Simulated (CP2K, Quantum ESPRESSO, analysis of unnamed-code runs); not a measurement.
# Levels of Cl_i (8-fold void) in RbCl (Fm-3m), rung by rung (CP2K)

Question: at which Fermi levels does Cl_i (8-fold void) in RbCl (Fm-3m) change its charge, and how much of the answer depends on the basis and the functional? The model is a cell of 64 host atoms with 1 Cl put in.

Calculated with CP2K 2026.2; CP2K Gaussian and plane waves DFT, PBEsol, SR-DZVP basis, GTH potentials; charged supercells in a uniform background, point-charge correction with alignment at far sites; the defect is named by its starting site, which the atom put in leaves on relaxing, at some charges or all; energies and band edges count from a defect-free reference that was run again at each level.

## 1. The starting structure

The cell holds 65 atoms: 32 Rb and 33 Cl. Cell: a = 13.235 Å, b = 13.235 Å, c = 13.235 Å, α = 90.0°, β = 90.0°, γ = 90.0°. It derives from RbCl (space group Fm-3m). Nearest the centre at fractional (0.376, 0.375, 0.376): Cl65 at 0.00 Å, Rb57 at 2.84 Å, Cl46 at 2.85 Å, Cl53 at 2.86 Å, Cl31 at 2.86 Å, Rb34 at 2.86 Å, Rb12 at 2.86 Å, Cl8 at 2.87 Å.

Screening for the image-charge correction: ε∞ = 2.39, ε0 = 5.39, from a response run on this crystal (DFPT, PBEsol, Quantum ESPRESSO) at that run's own cell.

The cell's shortest repeat is 13.2 Å.

The lattice is that of the generated start and is not relaxed at this level, so the cell is under some stress. The defect cells started from host positions that belonged to a slightly different cell and were relaxed from there (far atoms can keep part of that offset, which is not corrected); the defect-free reference was therefore run again, with its atoms relaxed in this cell from the symmetric sites after random displacements of about 0.02 Å, and all energies, band edges, site potentials and the largest displacements by state count from it. The distances above are those of the first positions.

## 2. Band edges

Levels are counted from the valence top, which comes from the defect-free supercell, zone centre alone; the energy of the host comes from the defect-free supercell at the defects' own k-points, so that the host's part of the sampling error cancels.

The reference run again (same program, basis, grids and k-point as the defect cells; input and log not shown here) gives a total energy of -34055.305 eV, 0.013 eV below the mismatched cell, a highest filled level at -0.180 eV and a lowest empty one at 4.537 eV on its own zero.

The gap at this level is 4.72 eV.

Test of the sampling: at the zone centre alone the host's energy lies 7 meV an atom above its value on a dense mesh of the primitive cell, both taken in plane waves, close enough for the relaxations.

## 3. Relaxing each charge state

Each state starts from the atoms near the defect displaced at random, so that no symmetry of the ideal site is imposed. An odd electron count needs spin polarisation, and the total moment is held fixed to keep the state apart from its neighbours in spin. Charge −1 is shown in full.

Contents of defect.inp:

```
&GLOBAL
  PROJECT defect
  RUN_TYPE GEO_OPT
  PRINT_LEVEL LOW
&END GLOBAL
&FORCE_EVAL
  METHOD QS
  &DFT
    BASIS_SET_FILE_NAME BASIS_MOLOPT
    POTENTIAL_FILE_NAME GTH_POTENTIALS
    CHARGE -1
    &MGRID
      CUTOFF 500
      REL_CUTOFF 45
      NGRIDS 5
    &END MGRID
    &QS
      METHOD GPW
      EPS_DEFAULT 1.0E-10
      EXTRAPOLATION USE_PREV_P
    &END QS
    &SCF
      SCF_GUESS ATOMIC
      EPS_SCF 1.0E-5
      MAX_SCF 150
      ADDED_MOS 16
      CHOLESKY OFF
      EPS_EIGVAL 1.0E-7
      &DIAGONALIZATION ON
        ALGORITHM STANDARD
      &END DIAGONALIZATION
      &MIXING ON
        METHOD BROYDEN_MIXING
        ALPHA 0.4
        BETA 1.5
        NBUFFER 8
      &END MIXING
      &SMEAR ON
        METHOD FERMI_DIRAC
        ELECTRONIC_TEMPERATURE [K] 116.045
      &END SMEAR
    &END SCF
    &XC
      &XC_FUNCTIONAL
        &GGA_X_PBE_SOL
        &END GGA_X_PBE_SOL
        &GGA_C_PBE_SOL
        &END GGA_C_PBE_SOL
      &END XC_FUNCTIONAL
    &END XC
    &PRINT
      &KPOINTS ON
      &END KPOINTS
      &MULLIKEN ON
        &EACH
          QS_SCF 0
          GEO_OPT 0
          CELL_OPT 0
          MD 0
        &END EACH
        ADD_LAST NUMERIC
      &END MULLIKEN
      &MO ON
        ENERGIES T
        OCCUPATION_NUMBERS T
        &EACH
          QS_SCF 0
          GEO_OPT 0
          CELL_OPT 0
          MD 0
        &END EACH
        ADD_LAST NUMERIC
      &END MO
      &E_DENSITY_CUBE ON
        STRIDE 2 2 2
        &EACH
          QS_SCF 0
          GEO_OPT 0
          CELL_OPT 0
          MD 0
        &END EACH
        ADD_LAST NUMERIC
      &END E_DENSITY_CUBE
      &V_HARTREE_CUBE ON
        STRIDE 2 2 2
        &EACH
          QS_SCF 0
          GEO_OPT 0
          CELL_OPT 0
          MD 0
        &END EACH
        ADD_LAST NUMERIC
      &END V_HARTREE_CUBE
    &END PRINT
  &END DFT
  &SUBSYS
    &CELL
      A 13.2348292000 0.0000000000 0.0000000000
      B 0.0000000000 13.2348292000 0.0000000000
      C 0.0000000000 0.0000000000 13.2348292000
      PERIODIC XYZ
    &END CELL
    &COORD
      Rb  0.0063094031 0.0195878406 0.0080882937
      Rb  0.0217664031 3.3231698406 3.3192012938
      Rb  3.3171284031 0.0148568406 3.3083212937
      Rb  3.3043524031 3.3149748406 0.0090852937
      Cl  0.0223204031 0.0220358406 3.3083162937
      Cl  -0.0019015969 3.3264948406 0.0168842937
      Cl  3.3068024031 0.0093818406 0.0091662937
      Cl  3.3168518233 3.3237591401 3.3641513368
      Rb  0.0101614031 0.0072098406 6.6044682938
      Rb  0.0151894031 3.3056358406 9.9192242938
      Rb  3.3138034031 0.0111638406 9.9127002937
      Rb  3.3251121568 3.3630859058 6.5959677932
      Cl  0.0150824031 0.0024518406 9.9123062937
      Cl  0.0183154031 3.3055718406 6.6192532937
      Cl  3.3083584031 0.0141678406 6.6089122938
      Cl  3.3166754031 3.3102908406 9.9190432938
      Rb  0.0133574031 6.6206948406 0.0251192937
      Rb  0.0084544031 9.9255068406 3.3051562938
      Rb  3.2732399449 6.6049730685 3.3161431446
      Rb  3.3034234031 9.9164048406 -0.0045367063
      Cl  0.0150834031 6.6241808406 3.3243282938
      Cl  0.0017014031 9.9271168406 0.0088572937
      Cl  3.3174014031 6.6139798406 0.0025932937
      Cl  3.3063674031 9.9186118406 3.2977262937
      Rb  0.0050474031 6.6073818406 6.6255032938
      Rb  0.0140924031 9.9076578406 9.9071632938
      Rb  3.3169724031 6.6154018406 9.9063692938
      Rb  3.3004124031 9.9158778406 6.5965012938
      Cl  0.0162234031 6.6062938406 9.9272862938
      Cl  0.0030784031 9.9065838406 6.6077942938
      Cl  3.2789783391 6.5952958144 6.5694100034
      Cl  3.3205574031 9.9090758406 9.9033692937
      Rb  6.6053494031 -0.0048621594 0.0174772937
      Rb  6.6465954772 3.3105714317 3.2718701617
      Rb  9.9159914031 0.0226718406 3.3167882937
      Rb  9.9078494031 3.3131688406 0.0215222937
      Cl  6.6193904031 0.0088598406 3.3155972938
      Cl  6.6066674031 3.2955898406 0.0150542937
      Cl  9.9074244031 0.0121558406 0.0144372937
      Cl  9.9222804031 3.3282438406 3.3252192938
      Rb  6.6070914031 0.0130858406 6.6185442938
      Rb  6.6206124031 3.3032878406 9.9177612938
      Rb  9.9172724031 0.0050778406 9.9186772938
      Rb  9.9178524031 3.3161488406 6.6263382937
      Cl  6.6168554031 0.0052598406 9.9199862938
      Cl  6.5893936665 3.2827630353 6.6445552072
      Cl  9.9105454031 0.0164318406 6.6178342937
      Cl  9.9137224031 3.3098698406 9.9255922938
      Rb  6.6167794031 6.5966328406 0.0086432937
      Rb  6.6059344031 9.9109238406 3.3090892937
      Rb  9.9238564031 6.6228548406 3.3196532937
      Rb  9.9074624031 9.9147298406 0.0010492937
      Cl  6.6352412325 6.5748465724 3.2858491238
      Cl  6.6026374031 9.8970748406 0.0083622937
      Cl  9.9175814031 6.6144758406 0.0209262937
      Cl  9.9092324031 9.9318978406 3.3083962937
      Rb  6.5692713227 6.6019041897 6.5898021519
      Rb  6.6155614031 9.9043928406 9.9104232938
      Rb  9.9206264031 6.6070948406 9.9203642937
      Rb  9.9059764031 9.9193718406 6.6053302938
      Cl  6.6252444031 6.6072898406 9.9121732937
      Cl  6.6067444031 9.9164138406 6.6109352937
      Cl  9.9089354031 6.6167198406 6.6218412938
      Cl  9.9247104031 9.9111238406 9.9036942938
      Cl  4.9947776415 4.9536991859 4.9250606845
    &END COORD
    &KIND Rb
      BASIS_SET DZVP-MOLOPT-SR-GTH-q9
      POTENTIAL GTH-PBE-q9
    &END KIND
    &KIND Cl
      BASIS_SET DZVP-MOLOPT-SR-GTH-q7
      POTENTIAL GTH-PBE-q7
    &END KIND
    &PRINT
      &ATOMIC_COORDINATES ON
      &END ATOMIC_COORDINATES
      &CELL ON
      &END CELL
    &END PRINT
  &END SUBSYS
  &PRINT
    &FORCES ON
    &END FORCES
  &END PRINT
&END FORCE_EVAL
&MOTION
  &GEO_OPT
    OPTIMIZER BFGS
    MAX_ITER 80
    MAX_FORCE [eV*angstrom^-1] 0.04
    RMS_FORCE [eV*angstrom^-1] 0.04
    MAX_DR 5.0E-2
    RMS_DR 3.0E-2
  &END GEO_OPT
  &PRINT
    &TRAJECTORY ON
    &END TRAJECTORY
    &CELL ON
    &END CELL
    &FORCES ON
    &END FORCES
    &RESTART OFF
    &END RESTART
    &RESTART_HISTORY OFF
    &END RESTART_HISTORY
  &END PRINT
&END MOTION
```

Run with:

```
> OMP_NUM_THREADS=1 cp2k.psmp -i defect.inp -o defect.out
```

Numbers of over 12 decimals in the logs are rounded to 6 here.

The log of the run:

```text
CP2K| version string:                                       CP2K version 2026.2
 CP2K| Input file name                                                defect.inp

[...]
GLOBAL| Basis set file name                                        BASIS_MOLOPT
 GLOBAL| Potential file name                                      GTH_POTENTIALS
[...]
GLOBAL| Project name                                                     defect
 GLOBAL| Run type                                                        GEO_OPT
[...]
GLOBAL| Total number of message passing processes                             1
 GLOBAL| Number of threads for this process                                    1
[...]
CELL| Volume [angstrom^3]:                                          2318.221999
 CELL| Vector a [angstrom]:      13.235     0.000     0.000   |a| =    13.234829
 CELL| Vector b [angstrom]:       0.000    13.235     0.000   |b| =    13.234829
 CELL| Vector c [angstrom]:       0.000     0.000    13.235   |c| =    13.234829
 CELL| Angle (b,c), alpha [degree]:                                    90.000000
 CELL| Angle (a,c), beta  [degree]:                                    90.000000
 CELL| Angle (a,b), gamma [degree]:                                    90.000000
 CELL| Numerically orthorhombic:                                             YES
 CELL| Periodicity                                                           XYZ

[...]
TOTAL NUMBERS AND MAXIMUM NUMBERS

  Total number of            - Atomic kinds:                                   2
                             - Atoms:                                         65
                             - Shell sets:                                    65
                             - Shells:                                       357
                             - Primitive Cartesian functions:                356
                             - Cartesian basis functions:                    942
                             - Spherical basis functions:                    877

  Maximum angular momentum of- Orbital basis functions:                        2
                             - Local part of the GTH pseudopotential:          2
                             - Non-local part of the GTH pseudopotential:      3

 MODULE QUICKSTEP: ATOMIC COORDINATES IN ANGSTROM

   Atom Kind Element         X             Y             Z       Z(eff)     Mass
[... as in the input ...]

 SCF PARAMETERS         Density guess:                                    ATOMIC
                        --------------------------------------------------------
                        max_scf:                                             150
                        max_scf_history:                                       0
                        max_diis:                                              4
                        --------------------------------------------------------
                        eps_scf:                                        1.00E-05
                        eps_scf_history:                                0.00E+00
                        eps_diis:                                       1.00E-01
                        eps_eigval:                                     1.00E-07
                        --------------------------------------------------------
                        level_shift [a.u.]:                             0.000000
                        added MOs                                        16    0
                        --------------------------------------------------------
                        Mixing method:                            BROYDEN_MIXING
                                                charge density mixing in g-space
                        --------------------------------------------------------
                        Smear method:                                FERMI_DIRAC
                        Electronic temperature [K]:                        116.0
                        Electronic temperature [a.u.]:                  3.67E-04
                        Accuracy threshold:                             1.00E-10
                        --------------------------------------------------------
                        No outer SCF

 BFGS| Use rational function optimization for step estimation:                NO
 BFGS| Use model Hessian for initial guess:                                  YES
 BFGS| Restart Hessian:                                                       NO
 BFGS| Trust radius:                                                       0.472

[...]
***                     STARTING GEOMETRY OPTIMIZATION                      ***
 ***                                   BFGS                                  ***
[...]
Extrapolation method: initial_guess

 Number of electrons:                                                        520
 Number of occupied orbitals:                                                260
 Number of molecular orbitals:                                               276

 Number of orbital functions:                                                877
 Number of independent orbital functions:                                    877

 SCF WAVEFUNCTION OPTIMIZATION

  Step     Update method    Convergence         Total energy    Change
[...]
OPT| Convergence limit for maximum step size                       0.0500000000
 OPT| Maximum step size is converged                                         YES
 OPT|
 OPT| RMS step size                                                 0.0119699976
 OPT| Convergence limit for RMS step size                           0.0300000000
 OPT| RMS step size is converged                                             YES
 OPT|
 OPT| Maximum gradient                                              0.0007628910
 OPT| Convergence limit for maximum gradient                        0.0007778762
 OPT| Maximum gradient is converged                                          YES
 OPT|
 OPT| RMS gradient                                                  0.0002863052
 OPT| Convergence limit for RMS gradient                            0.0007778762
 OPT| RMS gradient is converged                                              YES
 OPT| **************************************************************************

[...]
***                    GEOMETRY OPTIMIZATION COMPLETED                      ***
[...]
write_final_structure: Optimization converged, writing XYZ file gladly:
  defect-FINAL-1_5.xyz

 write_final_structure: Optimization converged, writing CIF file gladly:
  defect-FINAL-1_5.cif

 write_final_structure: Done!

                    Reevaluating energy at the minimum

 Extrapolation method: previous_p

 Number of electrons:                                                        520
 Number of occupied orbitals:                                                260
 Number of molecular orbitals:                                               276

 Number of orbital functions:                                                877
 Number of independent orbital functions:                                    877

 SCF WAVEFUNCTION OPTIMIZATION

  Step     Update method    Convergence         Total energy    Change
  ------------------------------------------------------------------------------
     1 Broy./Diag. 0.40E+00     0.00000638     -1266.3526108264 -1.27E+03

  *** SCF run converged in     1 steps ***

  Electronic density on regular grids:       -519.9999999998        0.0000000002
  Core density on regular grids:              518.9999999486       -0.0000000514
  Total charge density on r-space grids:       -1.0000000512
  Total charge density g-space grids:          -1.0000000512

  Overlap energy of the core charge distribution:               0.000000
  Self energy of the core charge distribution:              -2604.778215
  Core Hamiltonian energy:                                    587.733644
  Hartree energy:                                             965.291247
  Exchange-correlation energy:                               -214.599286
  Electronic entropic energy:                                  -0.000000
  Fermi energy:                                                 0.157641

  Total energy:                                             -1266.352611
  Total energy (extrapolated to T->0):                      -1266.352611

 MO| EIGENVALUES AND OCCUPATION NUMBERS
 MO|
 MO|  Index      Eigenvalue [a.u.]        Eigenvalue [eV]             Occupation
 [... lower levels ...]
 MO|    251               0.002776               0.075551               2.000000
 MO|    252               0.002973               0.080909               2.000000
 MO|    253               0.003116               0.084780               2.000000
 MO|    254               0.004182               0.113799               2.000000
 MO|    255               0.004450               0.121092               2.000000
 MO|    256               0.004533               0.123352               2.000000
 MO|    257               0.008841               0.240581               2.000000
 MO|    258               0.041288               1.123517               2.000000
 MO|    259               0.041864               1.139188               2.000000
 MO|    260               0.042389               1.153476               2.000000
[...]
MO|    272               0.248315               6.756992               0.000000
 MO|    273               0.250431               6.814573               0.000000
 MO|    274               0.250492               6.816245               0.000000
 MO|    275               0.250536               6.817432               0.000000
 MO|    276               0.254106               6.914567               0.000000
 MO| Sum:                                                             520.000000
 MO| E(Fermi):            0.157641 a.u.          4.289623 eV
 MO| Band gap:            0.126714 a.u.          3.448063 eV

 The electron density is written in Cube    file format to the file:

 defect-ELECTRON_DENSITY-1_5.cube

 !-----------------------------------------------------------------------------!
                     Mulliken Population Analysis

 #  Atom  Element  Kind  Atomic population                           Net charge
       1     Rb       1          8.464532                              0.535468
       2     Rb       1          8.493028                              0.506972
       3     Rb       1          8.491568                              0.508432
       4     Rb       1          8.491981                              0.508019
       5     Cl       2          7.537688                             -0.537688
       6     Cl       2          7.537746                             -0.537746
       7     Cl       2          7.537976                             -0.537976
       8     Cl       2          7.509733                             -0.509733
       9     Rb       1          8.475055                              0.524945
      10     Rb       1          8.475386                              0.524614
[...]
61     Cl       2          7.540417                             -0.540417
      62     Cl       2          7.540680                             -0.540680
      63     Cl       2          7.540594                             -0.540594
      64     Cl       2          7.541901                             -0.541901
      65     Cl       2          7.442361                             -0.442361
 # Total charge                            520.000000                 -1.000000

 !-----------------------------------------------------------------------------!

 ENERGY| Total FORCE_EVAL ( QS ) energy [hartree]          -1266.352611
```

The job ended after 16 min (1 thread of Arm Neoverse V2, shared host; peak memory 3.9 GiB).

The steps and moves of this run count from the displaced start.

Relaxation path:

| step | energy less that of the first step (eV) |
| --- | --- |
| 0 | 0.0000 |
| 1 | -1.0197 |
| 2 | -1.4828 |
| 3 | -1.5600 |
| 4 | -1.6087 |
| 5 | -1.6225 |

The atoms that moved most (Å):

| atom | dx | dy | dz | length |
| --- | --- | --- | --- | --- |
| Cl8 | -0.309 | -0.308 | -0.343 | 0.555 |
| Cl53 | 0.292 | 0.335 | -0.287 | 0.529 |
| Cl31 | -0.268 | 0.303 | 0.318 | 0.515 |
| Cl46 | 0.307 | -0.268 | 0.275 | 0.491 |
| Rb57 | 0.098 | 0.071 | 0.082 | 0.146 |
| Rb12 | -0.060 | -0.094 | 0.066 | 0.129 |
| Rb19 | -0.023 | 0.059 | -0.061 | 0.088 |
| Rb34 | 0.042 | -0.064 | -0.028 | 0.082 |

Neighbours of Cl65 at the end:

| atom | distance (Å) |
| --- | --- |
| Rb57 | 2.956 |
| Rb34 | 2.956 |
| Rb19 | 2.960 |
| Rb12 | 2.963 |
| Cl53 | 3.368 |
| Cl46 | 3.369 |
| Cl8 | 3.377 |
| Cl31 | 3.380 |

(Continued in part 2 of 2.)

[Logs are printed without paths, hosts, clocks, repeated set-up lines and the standing remarks that a program may print on its own settings, such as how far it seeks lower states.]

[Hosts, paths, dates, database ids (printed as entryN), source tags and the programs' standing remarks are cut or masked in the printed files.]

[For some hosts the program warned that the k-mesh of the response run may be too coarse for force constants and the static dielectric constant; such warnings are not shown here.]

[Charge tables in the logs are Mulliken or Hirshfeld populations, whose sizes and signs can differ; where basis functions stand at a vacancy, SIESTA counts their charge against the missing atom's valence.]

[In relaxation paths of CP2K, step 0 can be the structure after the first move, since the trajectory file begins there, and the last row can be the final structure solved once more.]

[This study's Quantum ESPRESSO runs used version 7.5.]
